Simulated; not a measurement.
# Preparing ZrO2 (P2_1/c) as a host crystal, part 2 of 2

Aim: the runs on the perfect crystal ZrO2 (P2_1/c) that a defect calculation needs first.

Plane-wave PAW DFT, PBEsol; relaxation of the host's cell and atoms; PAW set soft_1 (the session's first sound run).

So far. Step 3 (Dielectric tensors of the host): The principal values of the electronic dielectric tensor are 5.00, 5.46 and 5.47. The principal values of the static dielectric tensor are 16.87, 21.49 and 23.57.

## Step 4: Defect free supercell relaxed in its symmetry

This cell, the one that will hold the defects, is built from the relaxed host. Its coarser k-points can move the atoms a little, so it is relaxed from the symmetric sites, as the reference for the test of stability.

This step: plane-wave PAW DFT, PBEsol; relaxation of the defect-free supercell in its symmetry; PAW set soft_1.

System of this step: ZrO2 (P2_1/c). The cell holds 96 atoms: 32 Zr and 64 O. Cell: a = 10.256 Å, b = 10.422 Å, c = 10.592 Å, α = 90.0°, β = 99.6°, γ = 90.0°.

pristine.symmetric/input.yaml reads:

```yaml
crystal:
  lattice:
    - [10.2558220553, 0.0, -0.0142248664]
    - [0.0, 10.4224466592, 0.0]
    - [-1.7534000364, 0.0, 10.4458734424]
  atoms:
    - { symbol: Zr, position: [0.3614241237, 0.4783640314, 0.3952631556] }
    - { symbol: Zr, position: [0.3614241237, 0.2716359686, 0.1452631556] }
    - { symbol: Zr, position: [0.1385758763, 0.2283640314, 0.3547368444] }
    - { symbol: Zr, position: [0.1385758763, 0.0216359686, 0.1047368444] }
    - { symbol: O, position: [0.034988802, 0.0817632702, 0.4206743714] }
    - { symbol: O, position: [0.034988802, 0.1682367298, 0.1706743714] }
    - { symbol: O, position: [0.2756694244, 0.128858986, 0.0102438918] }
    - { symbol: O, position: [0.2243305756, 0.378858986, 0.2397561082] }
    - { symbol: O, position: [0.2756694244, 0.121141014, 0.2602438918] }
    - { symbol: O, position: [0.2243305756, 0.371141014, 0.4897561082] }
    - { symbol: O, position: [0.465011198, 0.3317632702, 0.3293256286] }
    - { symbol: O, position: [0.465011198, 0.4182367298, 0.0793256286] }
    - { symbol: Zr, position: [0.3614241237, 0.4783640314, 0.8952631556] }
    - { symbol: Zr, position: [0.3614241237, 0.2716359686, 0.6452631556] }
    - { symbol: Zr, position: [0.1385758763, 0.2283640314, 0.8547368444] }
    - { symbol: Zr, position: [0.1385758763, 0.0216359686, 0.6047368444] }
    - { symbol: O, position: [0.034988802, 0.0817632702, 0.9206743714] }
    - { symbol: O, position: [0.034988802, 0.1682367298, 0.6706743714] }
    - { symbol: O, position: [0.2756694244, 0.128858986, 0.5102438918] }
    - { symbol: O, position: [0.2243305756, 0.378858986, 0.7397561082] }
    - { symbol: O, position: [0.2756694244, 0.121141014, 0.7602438918] }
    - { symbol: O, position: [0.2243305756, 0.371141014, 0.9897561082] }
    - { symbol: O, position: [0.465011198, 0.3317632702, 0.8293256286] }
    - { symbol: O, position: [0.465011198, 0.4182367298, 0.5793256286] }
    - { symbol: Zr, position: [0.3614241237, 0.9783640314, 0.3952631556] }
    - { symbol: Zr, position: [0.3614241237, 0.7716359687, 0.1452631556] }
    - { symbol: Zr, position: [0.1385758763, 0.7283640313, 0.3547368444] }
    - { symbol: Zr, position: [0.1385758763, 0.5216359686, 0.1047368444] }
    - { symbol: O, position: [0.034988802, 0.5817632702, 0.4206743714] }
    - { symbol: O, position: [0.034988802, 0.6682367298, 0.1706743714] }
[... 60 atom lines left out ...]
    - { symbol: O, position: [0.7756694244, 0.628858986, 0.5102438918] }
    - { symbol: O, position: [0.7243305756, 0.878858986, 0.7397561082] }
    - { symbol: O, position: [0.7756694244, 0.621141014, 0.7602438918] }
    - { symbol: O, position: [0.7243305756, 0.871141014, 0.9897561082] }
    - { symbol: O, position: [0.965011198, 0.8317632702, 0.8293256286] }
    - { symbol: O, position: [0.965011198, 0.9182367298, 0.5793256286] }
basis:
  ecutwfc: 420
  xc_grid: 2
hamiltonian:
  xc: pbesol
  pseudopotentials: { kind: paw, paw: { folder: soft_1 }, xc_functional: pbe }
kpoints:
  mp_grid: { grid: [1, 1, 1] }
scf:
  occupations: { method: fermi_dirac, width: 0.01 }
  max_iter: 100
  lower_state_search: "off"
output:
  forces: true
relax:
  f_tol: 0.015
  max_steps: 60
  escape_saddle: false
checkpoint:
  write: "../pristine.symmetric.run"
  compress: false
  write_wavefunctions: false
  write_every: 100000
```

Command:

```console
$ dft run input.yaml --threads 32 --pin off --max-ram 84787MiB --backend cuda --events-out ev --progress --plain --runs-dir out --max-vram 78GiB
```

Numbers of over 12 decimals in the logs are rounded to 6 here.

Output:

```text
[...]
device memory: the entry about to start is reckoned to put 3.7 GiB on a device that reports 161.7 GiB free (of which the cap on the GPU budget leaves the run 78.0 GiB)
GPU FFT provider: cuFFT
GPU libraries: cuBLAS 13.8.1, cuFFT 12.4.0, cuSOLVER 12.3.2
GPU matrix products: emulated (plane waves: as basis.precision tells), large ones in fixed point in workspaces of 1.00 GiB
Crystal: 96 atoms, lattice volume = 1116.307 Å³
Basis set: ecut = 420 eV, 21833 PW (Γ), exchange–correlation on 144×144×144 points (8 copies of the dense FFT grid, shifted against one another)
Bands: 480, of which v1, the nominal top of the filled ones, is band 384 counted from 1 (383 counted from 0)
Symmetry: 32 space group operations
[...]
k-points: 1
[...]
GPU buffer pool allocated for 373248 grid points (all kernels)
GPU transforms: local potential and band sums: pruned to the plane-wave sphere, on 72×72×72
[...]
SCF iter   1: F=—  HF=-168188.908474 eV  |Δ(HF+E_count)|=         —  Δρ=5.21e-2  dr2=2.77e1  Hψ=1729
[...]
SCF iter   9: F=-168185.457626 eV  HF=-168185.457626 eV  |Δ(HF+E_count)|=   1.11e-5  Δρ=4.83e-6  dr2=2.88e-7  Hψ=1438
SCF 1 converged in 9 iterations: F = -168185.457626 eV  dr2 = 2.88e-7
[...]
relax step   1: F+E_penalty+E_count = -168185.45762648 eV  Δ(F+E_penalty+E_count) = +0.000e0 eV  max|allowed force component| = 1.382e-2 eV/Å  Δτ_max = 0.0000 Å  (9 SCF iters, dr2 threshold 5.63e-6 eV, accepted)
[...]
SCF iter   3: F=-168185.457627 eV  HF=-168185.457627 eV  |Δ(HF+E_count)|=   1.15e-7  Δρ=2.13e-6  dr2=4.32e-8  Hψ=1252
SCF 2 converged in 3 iterations: F = -168185.457627 eV  dr2 = 4.32e-8
relax step   2: F+E_penalty+E_count = -168185.45762651 eV  Δ(F+E_penalty+E_count) = -3.577e-8 eV  max|allowed force component| = 1.382e-2 eV/Å  Δτ_max = 0.0000 Å  (3 SCF iters, accepted)
SCF converged after 3 iterations
Free energy (F): -168185.457627 eV
[...]
Internal energy: -168185.457627 eV  (E = F + TS)
E sigma→0 (E₀):  -168185.457627 eV
Fermi energy:    12.244468 eV
[...]
--- Forces (eV/Å), atoms counted from 1 ---
  atom   1  Zr     0.01168069    -0.01381785     0.00983902
  atom   2  Zr     0.01168069     0.01381785     0.00983902
  atom   3  Zr    -0.01168069    -0.01381785    -0.00983902
  atom   4  Zr    -0.01168069     0.01381785    -0.00983902
  atom   5  O      0.00040067    -0.00133446     0.01135797
  atom   6  O      0.00040067     0.00133446     0.01135797
  [... 90 more lines of this table ...]
  max |Σ_I F_I| component: 5.23e-17 eV/Å
--- Relaxed structure (2 steps of the walk, 2 accepted, 0 SCFs on fresh bases) ---
  F+E_penalty+E_count = -168185.45762651 eV   max|allowed force component| = 1.382e-2 eV/Å
  atoms:
    - { symbol: Zr, position: [0.3614241237, 0.478364, 0.395263] }
    - { symbol: Zr, position: [0.3614241237, 0.271636, 0.1452631556] }
    - { symbol: Zr, position: [0.1385758763, 0.228364, 0.354737] }
    - { symbol: Zr, position: [0.1385758763, 0.021636, 0.1047368444] }
    - { symbol: O, position: [0.034989, 0.081763, 0.420674] }
    - { symbol: O, position: [0.034988802, 0.1682367298, 0.1706743714] }
  [... 90 more lines of this table ...]
```

Run time: 2.8 s. Hardware: 1 × NVIDIA GB200 with 32 threads of Arm Neoverse V2, shared host; peak memory 1 GiB; 5 s of CPU time.

Hardly anything moved in the relaxation; the energy changed by under 0.2 meV an atom.

## Step 5: Defect free supercell relaxed from displaced atoms

This step: plane-wave PAW DFT, PBEsol; relaxation of the defect-free supercell from random displacements, a test of the host's stability; PAW set soft_1.

pristine.rattled/input.yaml, as its differences from pristine.symmetric/input.yaml of step 4:

```diff
@@ -59,6 +59,6 @@
   f_tol: 0.015
-  max_steps: 60
-  escape_saddle: false
+  max_steps: 120
+  random_displacement: { amplitude: 0.06, seed: 7485 }
 checkpoint:
-  write: "../pristine.symmetric.run"
+  write: "../pristine.rattled.run"
   compress: false
```

Output:

```text
[...]
Crystal: 96 atoms, lattice volume = 1116.307 Å³
Basis set: ecut = 420 eV, 21833 PW (Γ), exchange–correlation on 144×144×144 points (8 copies of the dense FFT grid, shifted against one another)
Bands: 480, of which v1, the nominal top of the filled ones, is band 384 counted from 1 (383 counted from 0)
Symmetry: 1 space group operations
k-points: 1
[...]
SCF iter   1: F=—  HF=-168186.494707 eV  |Δ(HF+E_count)|=         —  Δρ=5.26e-2  dr2=2.85e1  Hψ=1723
[...]
SCF iter   2: F=—  HF=-168183.851160 eV  |Δ(HF+E_count)|=    2.64e0  Δρ=3.08e-2  dr2=9.22e0  Hψ=558
[...]
SCF iter  10: F=-168182.699044 eV  HF=-168182.699043 eV  |Δ(HF+E_count)|=   9.41e-7  Δρ=6.91e-6  dr2=4.85e-7  Hψ=1338
SCF 1 converged in 10 iterations: F = -168182.699044 eV  dr2 = 4.85e-7
[...]
relax step   1: F+E_penalty+E_count = -168182.69904389 eV  Δ(F+E_penalty+E_count) = +0.000e0 eV  max|allowed force component| = 2.753e0 eV/Å  Δτ_max = 0.0000 Å  (10 SCF iters, dr2 threshold 5.63e-6 eV, accepted)
[...]
relax step   2: F+E_penalty+E_count = -168184.65186959 eV  Δ(F+E_penalty+E_count) = -1.953e0 eV  max|allowed force component| = 1.058e0 eV/Å  Δτ_max = 0.1185 Å  (7 SCF iters, dr2 threshold 1.00e-4 eV, accepted)
relax step   3: F+E_penalty+E_count = -168185.45584129 eV  Δ(F+E_penalty+E_count) = -8.040e-1 eV  max|allowed force component| = 5.603e-2 eV/Å  Δτ_max = 0.0805 Å  (5 SCF iters, dr2 threshold 6.99e-5 eV, accepted)
[...]
SCF iter   1: F=—  HF=-168185.455065 eV  |Δ(HF+E_count)|=         —  Δρ=4.61e-4  dr2=1.60e-3  Hψ=823
[...]
SCF iter   2: F=—  HF=-168185.454838 eV  |Δ(HF+E_count)|=   2.27e-4  Δρ=2.42e-4  dr2=4.29e-4  Hψ=552
[...]
SCF iter   7: F=-168185.458833 eV  HF=-168185.458833 eV  |Δ(HF+E_count)|=   2.09e-8  Δρ=9.49e-7  dr2=9.60e-9  Hψ=1320
SCF 4 converged in 7 iterations: F = -168185.458833 eV  dr2 = 9.60e-9
[...]
relax step   4: F+E_penalty+E_count = -168185.45883264 eV  Δ(F+E_penalty+E_count) = -2.991e-3 eV  max|allowed force component| = 3.255e-3 eV/Å  Δτ_max = 0.0100 Å  (7 SCF iters, accepted)
SCF converged after 7 iterations
Free energy (F): -168185.458833 eV
[...]
Internal energy: -168185.458833 eV  (E = F + TS)
E sigma→0 (E₀):  -168185.458833 eV
Fermi energy:    12.244704 eV
[...]
--- Forces (eV/Å), atoms counted from 1 ---
  atom   1  Zr    -0.00006492     0.00136915    -0.00110076
  atom   2  Zr     0.00097591     0.00027824    -0.00191465
  atom   3  Zr     0.00033304     0.00057822    -0.00162028
  atom   4  Zr     0.00025778     0.00080062     0.00201797
  atom   5  O      0.00046007    -0.00029428    -0.00058957
  atom   6  O     -0.00025738    -0.00103281     0.00114293
  [... 90 more lines of this table ...]
  max |Σ_I F_I| component: 2.09e-5 eV/Å
--- Relaxed structure (4 steps of the walk, 4 accepted, 0 SCFs on fresh bases) ---
  F+E_penalty+E_count = -168185.45883264 eV   max|allowed force component| = 3.255e-3 eV/Å
  atoms:
    - { symbol: Zr, position: [0.361662, 0.477837, 0.395574] }
    - { symbol: Zr, position: [0.361665, 0.271399, 0.145586] }
    - { symbol: Zr, position: [0.138752, 0.227842, 0.355038] }
    - { symbol: Zr, position: [0.138752, 0.021407, 0.105019] }
    - { symbol: O, position: [0.035000, 0.081788, 0.421405] }
    - { symbol: O, position: [0.035026, 0.167510, 0.171373] }
  [... 90 more lines of this table ...]
```

Run time: 5.2 s. Hardware: 1 × NVIDIA GB200 with 32 threads; peak memory 1.1 GiB; 11 s of CPU time.

Relaxation path:

```tsv
step	energy less that of the first step (eV)	largest force component (eV/Å)
1	0.0000	2.7530
2	-1.9528	1.0576
3	-2.7568	0.0560
4	-2.7598	0.0033
```

The relaxation ends 29 meV an atom lower than the displaced start, with a largest force component of 0.0033 eV/Å.

## Step 6: Host on a dense mesh

This step: plane-wave PAW DFT, PBEsol; single point of the defect-free host, a test of the k-point sampling; PAW set soft_1.

System of this step: ZrO2 (P2_1/c). The structure is monoclinic, space group P2_1/c (No. 14). The conventional cell has a = 5.128 Å, b = 5.211 Å, c = 5.296 Å, α = 90.00°, β = 99.61°, γ = 90.00°. Nearest to Zr lie 7 O at 2.05 to 2.25 Å. O has 3 Zr at 2.05 to 2.15 Å nearest. O has 4 Zr at 2.15 to 2.25 Å nearest. Farther neighbours and most contacts between anions are not listed.

dense/input.yaml reads:

```yaml
crystal:
  lattice:
    - [5.1279110277, 0.0, -0.0071124332]
    - [0.0, 5.2112233296, 0.0]
    - [-0.8767000182, 0.0, 5.2229367212]
  atoms:
    - { symbol: Zr, position: [0.7228482474, 0.9567280627, 0.7905263111] }
    - { symbol: Zr, position: [0.7228482474, 0.5432719373, 0.2905263111] }
    - { symbol: Zr, position: [0.2771517526, 0.4567280627, 0.7094736889] }
    - { symbol: Zr, position: [0.2771517526, 0.0432719373, 0.2094736889] }
    - { symbol: O, position: [0.0699776041, 0.1635265403, 0.8413487427] }
    - { symbol: O, position: [0.0699776041, 0.3364734597, 0.3413487427] }
    - { symbol: O, position: [0.5513388487, 0.257717972, 0.0204877835] }
    - { symbol: O, position: [0.4486611513, 0.757717972, 0.4795122165] }
    - { symbol: O, position: [0.5513388487, 0.242282028, 0.5204877835] }
    - { symbol: O, position: [0.4486611513, 0.742282028, 0.9795122165] }
    - { symbol: O, position: [0.9300223959, 0.6635265403, 0.6586512573] }
    - { symbol: O, position: [0.9300223959, 0.8364734597, 0.1586512573] }
basis:
  ecutwfc: 420
  xc_grid: 2
hamiltonian:
  xc: pbesol
  pseudopotentials: { kind: paw, paw: { folder: soft_1 }, xc_functional: pbe }
kpoints:
  mp_grid: { grid: [6, 6, 6] }
scf:
  occupations: { method: fermi_dirac, width: 0.01 }
  max_iter: 100
  lower_state_search: "off"
checkpoint:
  write: "../dense.run"
  compress: false
  write_wavefunctions: false
  write_every: 100000
```

Command:

```console
$ dft run input.yaml --threads 32 --pin off --max-ram 84787MiB --backend cpu --events-out ev --progress --plain --runs-dir out
```

Output:

```text
[...]
Crystal: 12 atoms, lattice volume = 139.538 Å³
Basis set: ecut = 420 eV, 2735 PW (Γ), exchange–correlation on 72×72×72 points (8 copies of the dense FFT grid, shifted against one another)
Bands: 60, of which v1, the nominal top of the filled ones, is band 48 counted from 1 (47 counted from 0)
Symmetry: 4 space group operations
[...]
k-points: 80 of 216
[...]
SCF iter   1: F=—  HF=-21023.645847 eV  |Δ(HF+E_count)|=         —  Δρ=5.20e-2  dr2=3.43e0  Hψ=17926
[...]
SCF iter   9: F=-21023.217648 eV  HF=-21023.217648 eV  |Δ(HF+E_count)|=   1.49e-6  Δρ=4.72e-6  dr2=3.66e-8  Hψ=13340
SCF 1 converged in 9 iterations: F = -21023.217648 eV  dr2 = 3.66e-8
[...]
SCF converged after 9 iterations
Free energy (F): -21023.217648 eV
[...]
Internal energy: -21023.217648 eV  (E = F + TS)
E sigma→0 (E₀):  -21023.217648 eV
Fermi energy:    12.242506 eV
[...]
```

Run time: 2.5 s. Hardware: 32 threads; peak memory 1.4 GiB; 44 s of CPU time.

## Step 7: Defect free supercell at the zone centre

The supercell is run at the zone centre, to see how far that sampling misses the dense mesh.

System of this step: ZrO2 (P2_1/c). The cell holds 96 atoms: 32 Zr and 64 O. Cell: a = 10.256 Å, b = 10.422 Å, c = 10.592 Å, α = 90.0°, β = 99.6°, γ = 90.0°.

pristine.sampling_gamma/input.yaml, as its differences from pristine.rattled/input.yaml of step 5:

```diff
@@ -55,10 +55,4 @@
   lower_state_search: "off"
-output:
-  forces: true
-relax:
-  f_tol: 0.015
-  max_steps: 120
-  random_displacement: { amplitude: 0.06, seed: 7485 }
 checkpoint:
-  write: "../pristine.rattled.run"
+  write: "../pristine.sampling_gamma.run"
   compress: false
```

Command:

```console
$ dft run input.yaml --threads 32 --pin off --max-ram 84787MiB --backend cuda --events-out ev --progress --plain --runs-dir out --max-vram 78GiB
```

Output:

```text
[...]
GPU FFT provider: cuFFT
GPU libraries: cuBLAS 13.8.1, cuFFT 12.4.0, cuSOLVER 12.3.2
[...]
Crystal: 96 atoms, lattice volume = 1116.307 Å³
Basis set: ecut = 420 eV, 21833 PW (Γ), exchange–correlation on 144×144×144 points (8 copies of the dense FFT grid, shifted against one another)
Bands: 480, of which v1, the nominal top of the filled ones, is band 384 counted from 1 (383 counted from 0)
Symmetry: 32 space group operations
[...]
k-points: 1
[...]
GPU buffer pool allocated for 373248 grid points (all kernels)
[...]
SCF iter   1: F=—  HF=-168188.908445 eV  |Δ(HF+E_count)|=         —  Δρ=5.21e-2  dr2=2.77e1  Hψ=1729
[...]
SCF iter  10: F=-168185.457627 eV  HF=-168185.457627 eV  |Δ(HF+E_count)|=   2.63e-7  Δρ=8.49e-7  dr2=8.38e-9  Hψ=1173
SCF 1 converged in 10 iterations: F = -168185.457627 eV  dr2 = 8.38e-9
[...]
SCF converged after 10 iterations
Free energy (F): -168185.457627 eV
[...]
Internal energy: -168185.457627 eV  (E = F + TS)
E sigma→0 (E₀):  -168185.457627 eV
Fermi energy:    12.244466 eV
[...]
```

Wall time 2.9 s (1 × NVIDIA GB200 with 32 threads); peak memory 0.97 GiB.

## Step 8: Results

```yaml
primitive_cell_vectors_lengths: 5.128, 5.211, 5.296 Å
electronic_dielectric_constant: principal values (5.00, 5.46, 5.47)
static_dielectric_constant: principal values (16.87, 21.49, 23.57)
gap_on_the_k_mesh_of_the_response_run_pbesol: 3.63 eV
supercell_relaxed_in_its_symmetry_less_the_displaced_and_relaxed_one: 0.001 eV
energy_an_atom_at_the_zone_centre_alone_less_that_on_the_dense_mesh: 0.003 eV
```

In words: Step 5: The energy fell by 2.760 eV from the randomly displaced start; against the sites as typed, O36 ends farthest off, by 0.01 Å, once the mean shift is taken out. The displaced cell ends within 0.01 eV of the symmetric one relaxed in its symmetry, so no lower structure shows in this supercell. The k-mesh can miss the band edges, so this gap is an upper bound at this level. All at zero temperature.

[Logs are printed without paths, hosts, clocks, repeated set-up lines and the standing remarks that a program may print on its own settings, such as how far it seeks lower states.]

[Hosts, paths, dates, database ids (printed as entryN), source tags and the programs' standing remarks are cut or masked in the printed files.]

[Runs of the host that timed out are not shown.]

[For some hosts the program warned that the k-mesh of the response run may be too coarse for force constants and the static dielectric constant; such warnings are not always shown.]
